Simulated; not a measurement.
# Formation energy and levels of the vacancy V_O (site 1) in HfO2 (P2_1/c)

Charge states of V_O (site 1) in HfO2 (P2_1/c), set against the band edges. Model: a cell of 48 host atoms with 1 O taken out.

Program: an electronic-structure code. Level of theory: place-levels on r2SCAN runs: charge-transition levels and formation energies with image-charge correction and potential alignment at the atomic sites; PAW set soft_1. Results are calculated unless marked as measured.

**1. Set-up**

The cell holds 47 atoms: 16 Hf and 31 O. Its edges and angles: a = 9.485 Å, b = 8.494 Å, c = 9.485 Å, α = 110.9°, β = 113.8°, γ = 108.0°. It derives from HfO2 (space group P2_1/c). Nearest the centre at fractional (0.618, 0.463, 0.603): Hf15 at 2.14 Å, Hf10 at 2.16 Å, Hf3 at 2.24 Å, Hf8 at 2.25 Å, O43 at 2.53 Å, O24 at 2.57 Å, O17 at 2.65 Å, O20 at 2.65 Å.

The host's dielectric constants go in as inputs: principal values (4.69, 5.07, 5.10) for the electrons alone, principal values (14.94, 18.84, 20.97) with the ions, from a response run on this crystal (DFPT, PBEsol) at that run's own cell.

The cell's shortest repeat is 8.5 Å.

**2. The runs of each charge state**

Levels follow from differences of total energies between charge states, each relaxed by itself.

Each atom starts 0.05 Å or so off its site in a random direction. Forces are taken at one point at (¼, ¼, ¼). The cell holds 1 electron more than the neutral one, with a uniform background that keeps it neutral on the whole. The electron count is odd, so at least one spin is unpaired; this run locks the moment at 1 μB.

The sampling was tested on the host first: at the k-points planned (1x1x1 shifted 0.25 0.25 0.25) its energy lies -0.003 eV an atom from the dense-mesh value, under the bound of 0.02 eV set for this test; that bounds the host's error, not the defect's.

One state's input; the others differ in charge, spin, start and seed, and in occupations where the table says so.

The input, qm1_M1.relax/input.yaml:

```yaml
crystal:
  lattice:
    - [-5.98994583, 5.18131446, 5.21944673]
    - [4.23950636, -5.18131446, 5.22822711]
    - [5.98994583, 5.18131446, -5.21944673]
  atoms:
    - { symbol: Hf, position: [0.08321707, 0.4922194, 0.86717502] }
    - { symbol: Hf, position: [0.08321707, 0.9922194, 0.36717502] }
    - { symbol: Hf, position: [0.58321707, 0.4922194, 0.36717502] }
    - { symbol: Hf, position: [0.58321707, 0.9922194, 0.86717502] }
[... 4 atom lines left out ...]
    - { symbol: Hf, position: [0.41678293, 0.0077806, 0.13282498] }
    - { symbol: Hf, position: [0.41678293, 0.5077806, 0.63282498] }
    - { symbol: Hf, position: [0.91678293, 0.0077806, 0.63282498] }
[... 4 atom lines left out ...]
    - { symbol: Hf, position: [0.62504438, 0.7422194, 0.15900234] }
[... 1 atom line left out ...]
    - { symbol: O, position: [0.36039679, 0.7132095, 0.0951843] }
[... 2 atom lines left out ...]
    - { symbol: O, position: [0.3819748, 0.0367905, 0.89718728] }
[... 1 atom line left out ...]
    - { symbol: O, position: [0.8819748, 0.0367905, 0.39718728] }
[... 1 atom line left out ...]
    - { symbol: O, position: [0.13960321, 0.2867905, 0.4048157] }
    - { symbol: O, position: [0.13960321, 0.7867905, 0.9048157] }
    - { symbol: O, position: [0.63960321, 0.2867905, 0.9048157] }
    - { symbol: O, position: [0.63960321, 0.7867905, 0.4048157] }
    - { symbol: O, position: [0.1180252, 0.4632095, 0.10281272] }
[... 3 atom lines left out ...]
    - { symbol: O, position: [0.33886933, 0.20710291, 0.20170908] }
[... 1 atom line left out ...]
    - { symbol: O, position: [0.83886933, 0.20710291, 0.70170908] }
[... 1 atom line left out ...]
    - { symbol: O, position: [0.49460617, 0.04289709, 0.38176642] }
    - { symbol: O, position: [0.49460617, 0.54289709, 0.88176642] }
[... 4 atom lines left out ...]
    - { symbol: O, position: [0.66113067, 0.29289709, 0.29829092] }
    - { symbol: O, position: [0.66113067, 0.79289709, 0.79829092] }
    - { symbol: O, position: [0.00539383, 0.45710291, 0.61823358] }
[... 2 atom lines left out ...]
    - { symbol: O, position: [0.50539383, 0.95710291, 0.61823358] }
  supercell: [1, 1, 1]
  defects: [{ vacancy: 30 }]
total_charge: -1
basis:
  ecutwfc: 500
  xc_grid: 2
hamiltonian:
  xc: r2scan
  pseudopotentials: { kind: paw, paw: { folder: soft_1 } }
kpoints:
  mp_grid: { grid: [1, 1, 1], shift: [0.25, 0.25, 0.25] }
magnetization:
  spin_polarized: true
  initial_magnetization: 1
  spin_locking: { lock_magnetization: hard }
scf:
  occupations: { method: fixed }
  max_iter: 80
output:
  forces: true
  charged_corrections:
    epsilon: [[5.04, 0.0, 0.14], [0.0, 5.07, 0.0], [0.14, 0.0, 4.75]]
    static_epsilon: [[20.65, 0.0, 1.35], [0.0, 18.84, 0.0], [1.35, 0.0, 15.26]]
relax:
  f_tol: 0.02
  max_steps: 80
  random_displacement: { amplitude: 0.05, seed: 6013 }
checkpoint:
  write: "../qm1_M1.relax.run"
  compress: false
  write_wavefunctions: true
  write_every: 100000
```

Launch:

```bash
$ dft run input.yaml --threads 4 --pin off --max-ram 15073MiB --backend cpu --events-out ev --progress --plain --runs-dir out
```

The relaxed structure is kept and the sampling changed to a 2×2×2 shifted mesh.

The run of this state that the levels use, under r2SCAN:

The input, qm1_M1.point/input.yaml:

```yaml
crystal:
  checkpoint: "../qm1_M1.relax.run"
  host: checkpoint
total_charge: -1
basis:
  ecutwfc: 500
  xc_grid: 2
hamiltonian:
  xc: r2scan
  pseudopotentials: { kind: paw, paw: { folder: soft_1 } }
kpoints:
  mp_grid: { grid: [2, 2, 2], shift: [0.5, 0.5, 0.5] }
magnetization:
  spin_polarized: true
  initial_magnetization: 1
  spin_locking: { lock_magnetization: hard }
scf:
  occupations: { method: fermi_dirac, width: 0.01 }
  max_iter: 80
output:
  forces: true
  eigenvalues: true
  charged_corrections:
    epsilon: [[5.04, 0.0, 0.14], [0.0, 5.07, 0.0], [0.14, 0.0, 4.75]]
    static_epsilon: [[20.65, 0.0, 1.35], [0.0, 18.84, 0.0], [1.35, 0.0, 15.26]]
    defect_position: [0.618025, 0.46321, 0.602813]
  eigenstates: { localisation: true }
  populations: true
  efg: {}
checkpoint:
  read: "../qm1_M1.relax.run"
  write: "../qm1_M1.point.run"
  compress: false
  write_wavefunctions: false
  write_every: 100000
```

Relaxations under r2SCAN at one point at (¼, ¼, ¼); times on 4 threads of Arm Neoverse V2, shared host:

```csv
charge,moment (μB),occupations,outcome,steps,largest displacement against the far atoms (Å),time
−1,1,fixed,converged,9,0.11,7.2 min
0,0,fixed,converged,6,0.06,2 min
+1,1,fixed,converged,5,0.14,4.1 min
+2,0,fixed,converged,5,0.35,1.9 min
```

Single points under r2SCAN at a 2×2×2 shifted mesh; times on 4 threads of Arm Neoverse V2, shared host:

```csv
charge,moment (μB),occupations,outcome,time
−1,1,fermi-dirac,converged,3.8 min
0,0,fermi-dirac,converged,94 s
+1,1,fermi-dirac,converged,3.8 min
+2,0,fermi-dirac,converged,98 s
```

Distances (Å) from the ideal centre to the nearest atoms after relaxation with r2SCAN:

```csv
charge,moment (μB),1.,2.,3.,4.,5.,6.
−1,1,Hf 2.05,Hf 2.06,Hf 2.20,Hf 2.21,O 2.53,O 2.60
0,0,Hf 2.13,Hf 2.14,Hf 2.23,Hf 2.24,O 2.52,O 2.52
+1,1,Hf 2.22,Hf 2.23,Hf 2.32,Hf 2.34,O 2.44,O 2.44
+2,0,O 2.22,O 2.31,Hf 2.35,Hf 2.35,Hf 2.40,Hf 2.42
```

**3. Levels against the band edges, r2SCAN**

A charged cell interacts with its images and the background, and its potential has another zero than the host's. place-levels removes the first by a point-charge model, screened by the static dielectric constant since the ions have relaxed around the charge, and the second by comparing potentials at atoms far from the defect.

The host is a run of the defect-free crystal in the same cutoffs, grids and k-points, so that basis and sampling errors cancel in part in the differences. Its band edges come from a run of the primitive cell that searches the zone for them. Chemical potentials are energies per atom of O (O2 molecule), run with the same functional and cutoff.

The input, levels.point.yaml:

```yaml
host:
  run: host.point.run
  levels_from: { run: edges.point.run }
states: [qm1_M1.point.run, q0.point.run, qp1_M1.point.run, qp2.point.run]
geometry_from:
  qm1_M1.point.run: qm1_M1.relax.run
  q0.point.run: q0.relax.run
  qp1_M1.point.run: qp1_M1.relax.run
  qp2.point.run: qp2.relax.run
  host.point.run: host.relax.run
chemical_potentials:
  O:
    energy: -565.989614
    dataset: <sha256 of the dataset>
epsilon:
  - [5.04, 0.0, 0.14]
  - [0.0, 5.07, 0.0]
  - [0.14, 0.0, 4.75]
static_epsilon:
  - [20.65, 0.0, 1.35]
  - [0.0, 18.84, 0.0]
  - [1.35, 0.0, 15.26]
vertical:
  - { from: qm1_M1.point.run, to: qm1_M1.point_neutral.run }
  - { from: qp1_M1.point.run, to: qp1_M1.point_neutral.run }
  - { from: qp2.point.run, to: qp2.point_neutral.run }
```

Launch:

```bash
$ dft place-levels levels.point.yaml -- --threads 4 --pin off --max-ram 15073MiB
```

Numbers of over 12 decimals in the logs are rounded to 6 here.

Output:

```text
[... repeated set-up lines and file paths are left out, and long positions are rounded to six places ...]
(+2/+1) 2.584 eV above the valence edge, 2.012 eV under the conduction edge
(+1/0) 2.946 eV above the valence edge, 1.650 eV under the conduction edge
(0/-1) 4.462 eV above the valence edge, 0.133 eV under the conduction edge
formation energy of charge +2: +1.231 eV with the Fermi level at the valence edge
formation energy of charge +1: +3.815 eV with the Fermi level at the valence edge
formation energy of charge 0: +6.761 eV with the Fermi level at the valence edge
formation energy of charge -1: +11.224 eV with the Fermi level at the valence edge
vertical -1 to 0: no energy, since no alignment is typed
  the change from vertical[0].from (qm1_M1.point.run) to vertical[0].to (qm1_M1.point_neutral.run): by its potential at epsilon [[5.04, 0, 0.14], [0, 5.07, 0], [0.14, 0, 4.75]] it stands at 0.587 0.472 0.691, with an rms radius of about 1.9 Å (1.1 1.1 1.1 Å [...]
vertical +1 to 0: no energy, since no alignment is typed
  the change from vertical[1].from (qp1_M1.point.run) to vertical[1].to (qp1_M1.point_neutral.run): by its potential at epsilon [[5.04, 0, 0.14], [0, 5.07, 0], [0.14, 0, 4.75]] it stands at 0.592 0.471 0.638, with an rms radius of about 1.4 Å (0.8 0.9 0.7 Å [...]
vertical +2 to 0: no energy, since no alignment is typed
  the change from vertical[2].from (qp2.point.run) to vertical[2].to (qp2.point_neutral.run): by its potential at epsilon [[5.04, 0, 0.14], [0, 5.07, 0], [0.14, 0, 4.75]] it stands at 0.566 0.448 0.617, with an rms radius of about 2.0 Å (1.2 1.1 1.1 Å across [...]
  edges by r2scan of host.levels_from (edges.point.run), its mesh sampled to repeats of 30.69 Å (the valence edge +0.043 eV and the conduction edge -0.096 eV from those of the host's own run), gap 4.596 eV; the host is sampled to repeats of 20.46 Å
  the defect's cells are sampled to repeats of 20.46 Å, like sampling
  charge +2: -269492.5066 eV with its correction of +0.067 eV, at epsilon [[20.65, 0, 1.35], [0, 18.84, 0], [1.35, 0, 15.26]], aligned at sites: -0.2454 eV, mean over 21 atomic sites at or beyond 4.25 Å from the defect at [0.6180, 0.4632, 0.6028], with [...]
  charge +1: -269477.3289 eV with its correction of -0.061 eV, at epsilon [[20.65, 0, 1.35], [0, 18.84, 0], [1.35, 0, 15.26]], aligned at sites: -0.2006 eV, mean over 21 atomic sites at or beyond 4.25 Å from the defect at [0.6180, 0.4632, 0.6028], with [...]
  charge 0: +0.000 eV for its dipole among its images, +0.000 omitted
  charge -1: -269444.7332 eV with its correction of +0.281 eV, at epsilon [[20.65, 0, 1.35], [0, 18.84, 0], [1.35, 0, 15.26]], aligned at sites: -0.1418 eV, mean over 21 atomic sites at or beyond 4.25 Å from the defect at [0.6180, 0.4632, 0.6028], with [...]
  of states[3] (qp2.point.run): it parts from the run that its charge is read beside by 2 carriers, of which the mean alone is read, by its potential at epsilon [[5.04, 0, 0.14], [0, 5.07, 0], [0.14, 0, 4.75]], taken for that of held ions (one typed too small [...]
  of states[2] (qp1_M1.point.run): its displacements don't fall off away from the defect: farther atoms stand 0.019 Å off the host's places. [...]
  of states[0] (qm1_M1.point.run): its displacements don't fall off away from the defect: farther atoms stand 0.022 Å off the host's places. [...]
  of vertical[0].from (qm1_M1.point.run): its displacements don't fall off away from the defect: farther atoms stand 0.022 Å off the host's places. [...]
  of vertical[0].to (qm1_M1.point_neutral.run): its displacements don't fall off away from the defect: farther atoms stand 0.022 Å off the host's places. [...]
  of vertical[1].from (qp1_M1.point.run): its displacements don't fall off away from the defect: farther atoms stand 0.019 Å off the host's places. [...]
  of vertical[1].to (qp1_M1.point_neutral.run): its displacements don't fall off away from the defect: farther atoms stand 0.019 Å off the host's places. [...]
  of vertical[2].from (qp2.point.run): its displacements don't fall off away from the defect: farther atoms stand 0.043 Å off the host's places. [...]
  of vertical[2].to (qp2.point_neutral.run): its displacements don't fall off away from the defect: farther atoms stand 0.043 Å off the host's places. [...]
```

Run time: 0.4 s. Hardware: 4 threads of Arm Neoverse V2, shared host.

Levels between the charges placed, in eV above the valence top:

```csv
,gap (eV),(+2/+1),(+1/0),(0/−1)
r2SCAN,4.60,2.58,2.95,4.46
```

Corrections by state:

```csv
charge,moment (μB),image terms and alignment (eV),band filling (eV),ε used,"over the lowest of its charge, as the program ranks them, band filling apart (eV)"
+2,0.0,0.067,-,"principal values (14.94, 18.84, 20.97)",0.000
+1,1.0,-0.061,-,"principal values (14.94, 18.84, 20.97)",0.000
0,0.0,0.000,-,-,0.000
−1,1.0,0.281,-,"principal values (14.94, 18.84, 20.97)",0.000
```

The charged structures listed were also run neutral, and place-levels reads from each pair, by the potential or the spins, how wide the charge is by which they differ; that can be the carrier of either run.

```csv
charge,rms radius (Å),spread where it is widest against the cell (Å),wide from (Å),reading
+2,2.0,1.15,1.17,narrow
+1,1.4,0.89,1.17,narrow
−1,1.9,1.14,1.25,narrow
```

The neutral runs of these pairs need not share the spin of the lowest neutral state, and very wide values only mean spread over the cell.

From the program's caveats on the states, each cut to its opening words:

- charge +2: it parts from the run that its charge is read beside by 2 carriers, of which the mean alone is read, by its potential at epsilon [[5.04, 0, 0.14], [0, 5.07, [...]
- charge +2: its alignment with the host at atomic sites is doubtful: the mean over the far sites moves by -0.0722 eV from their farther parts to their nearer, more than [...]
- charge +2: its displacements don't fall off away from the defect: farther atoms stand 0.043 Å off the host's places
- charge +1 (1 μB): its displacements don't fall off away from the defect: farther atoms stand 0.019 Å off the host's places
- charge +1 (1 μB), −1 (1 μB): flagged: stability check not made
- charge −1 (1 μB): its displacements don't fall off away from the defect: farther atoms stand 0.022 Å off the host's places

Chemical potentials of the elements' reference phases, run alike. Formation energies (elemental references), with the Fermi level at the valence top and at the conduction bottom (gap 4.60 eV):

```csv
charge,at valence top (eV),at conduction bottom (eV),correction included (eV)
+2,1.23,10.42,0.07
+1,3.82,8.41,-0.06
0,6.76,6.76,0.00
−1,11.22,6.63,0.28
```

```json
{"Fermi level (eV)": "0.00", "lowest formation energy (eV)": "1.23"}
{"Fermi level (eV)": "0.42", "lowest formation energy (eV)": "2.07"}
{"Fermi level (eV)": "0.83", "lowest formation energy (eV)": "2.90"}
{"Fermi level (eV)": "1.25", "lowest formation energy (eV)": "3.74"}
{"Fermi level (eV)": "1.67", "lowest formation energy (eV)": "4.57"}
{"Fermi level (eV)": "2.09", "lowest formation energy (eV)": "5.41"}
{"Fermi level (eV)": "2.51", "lowest formation energy (eV)": "6.25"}
{"Fermi level (eV)": "2.93", "lowest formation energy (eV)": "6.74"}
{"Fermi level (eV)": "3.34", "lowest formation energy (eV)": "6.76"}
{"Fermi level (eV)": "3.76", "lowest formation energy (eV)": "6.76"}
{"Fermi level (eV)": "4.18", "lowest formation energy (eV)": "6.76"}
{"Fermi level (eV)": "4.60", "lowest formation energy (eV)": "6.63"}
```

**4. Effect of the sampling**

The relaxations' own energies give the levels at their sampling, for comparison.

The input, levels.relax_mesh.yaml:

```yaml
host:
  run: host.relax.run
  levels_from: { run: edges.relax.run }
states: [qm1_M1.relax.run, q0.relax.run, qp1_M1.relax.run, qp2.relax.run]
chemical_potentials:
  O:
    energy: -565.989614
    dataset: <sha256 of the dataset>
```

Launch:

```bash
$ dft place-levels levels.relax_mesh.yaml -- --threads 4 --pin off --max-ram 15073MiB
```

Output:

```text
(+2/+1) 2.610 eV above the valence edge, 1.986 eV under the conduction edge
(+1/0) 2.963 eV above the valence edge, 1.633 eV under the conduction edge
(0/-1) 4.453 eV above the valence edge, 0.142 eV under the conduction edge
formation energy of charge +2: +1.252 eV with the Fermi level at the valence edge
formation energy of charge +1: +3.861 eV with the Fermi level at the valence edge
formation energy of charge 0: +6.824 eV with the Fermi level at the valence edge
formation energy of charge -1: +11.278 eV with the Fermi level at the valence edge
  edges by r2scan of host.levels_from (edges.relax.run), its mesh sampled to repeats of 30.69 Å (the valence edge +0.303 eV and the conduction edge -0.290 eV from those of the host's own run), gap 4.596 eV; the host is sampled to repeats of 13.46 Å
[... the lines on each state left out ...]
```

It took 0.14 s on 4 threads.

Levels between neighbouring charges, in eV above the valence top:

```csv
,gap (eV),(+2/+1),(+1/0),(0/−1)
"one point at (¼, ¼, ¼)",4.60,2.61,2.96,4.45
a 2×2×2 shifted mesh,4.60,2.58,2.95,4.46
```

Going from one point at (¼, ¼, ¼) to a 2×2×2 shifted mesh moves the levels that carry no band-filling term by up to 0.03 eV and formation energies against the elements by up to 0.06 eV.

**5. What came out**

| Property | Result |
| --- | --- |
| gap of the host | 4.60 eV (r2SCAN) |
| level (plus 2/plus 1) | 2.58 eV above the valence top |
| level (plus 1/0) | 2.95 eV above the valence top |
| level (0/minus 1) | 4.46 eV above the valence top |
| lowest of the charges placed, just above the valence top (0.02 eV) | +2 |
| lowest of the charges placed, just below the conduction bottom (0.02 eV) | −1 |
| lowest formation energy at mid-gap of the charges run, elemental references | 5.83 eV |

**Reading.** Of the charges placed (−1, 0, +1 and +2), the lowest changes at 2.58 eV (+2/+1), 2.95 eV (+1/0) and 4.46 eV (0/−1) above the valence top, in a gap of 4.60 eV. (0/−1) lies nearer to a band edge than the share of the finite-size correction in it (0.28 eV), and that correction holds for a localised charge alone. (0/−1) lies 0.13 eV from a band edge, less than the doubt on such levels. Charges above +2 and below −1 were not placed, so these runs say nothing of levels that involve them. States placed: +2 at 0 μB; +1 at 1 μB; 0 at 0 μB; −1 at 1 μB. Other spin states or structures, where not listed, weren't placed. Going from one point at (¼, ¼, ¼) to a 2×2×2 shifted mesh moves the levels that carry no band-filling term by up to 0.03 eV and formation energies against the elements by up to 0.06 eV. The program doubts the alignment of potentials for at least one state, a sign that the cell is small. Keep in mind: the images are only 8.5 Å apart; r2SCAN makes the gap too small and tends to spread out bound carriers; where a gas molecule sets a chemical potential or the host's formation energy, its binding is uncorrected; spin–orbit coupling, which can matter with heavy atoms, is left out.

[Logs are printed without paths, hosts, clocks, repeated set-up lines and the standing remarks that a program may print on its own settings, such as how far it seeks lower states.]

[Hosts, paths, dates, database ids (printed as entryN), source tags and the programs' standing remarks are cut or masked in the printed files.]

[Where a table of states has a column of steps, it counts the stored structures, which are thinned; the runs took as many ionic steps or more.]

[A defect's name tells the site on which it was built; relaxed atoms can leave that site.]

[For some hosts the program warned that the k-mesh of the response run may be too coarse for force constants and the static dielectric constant; such warnings are not shown here.]
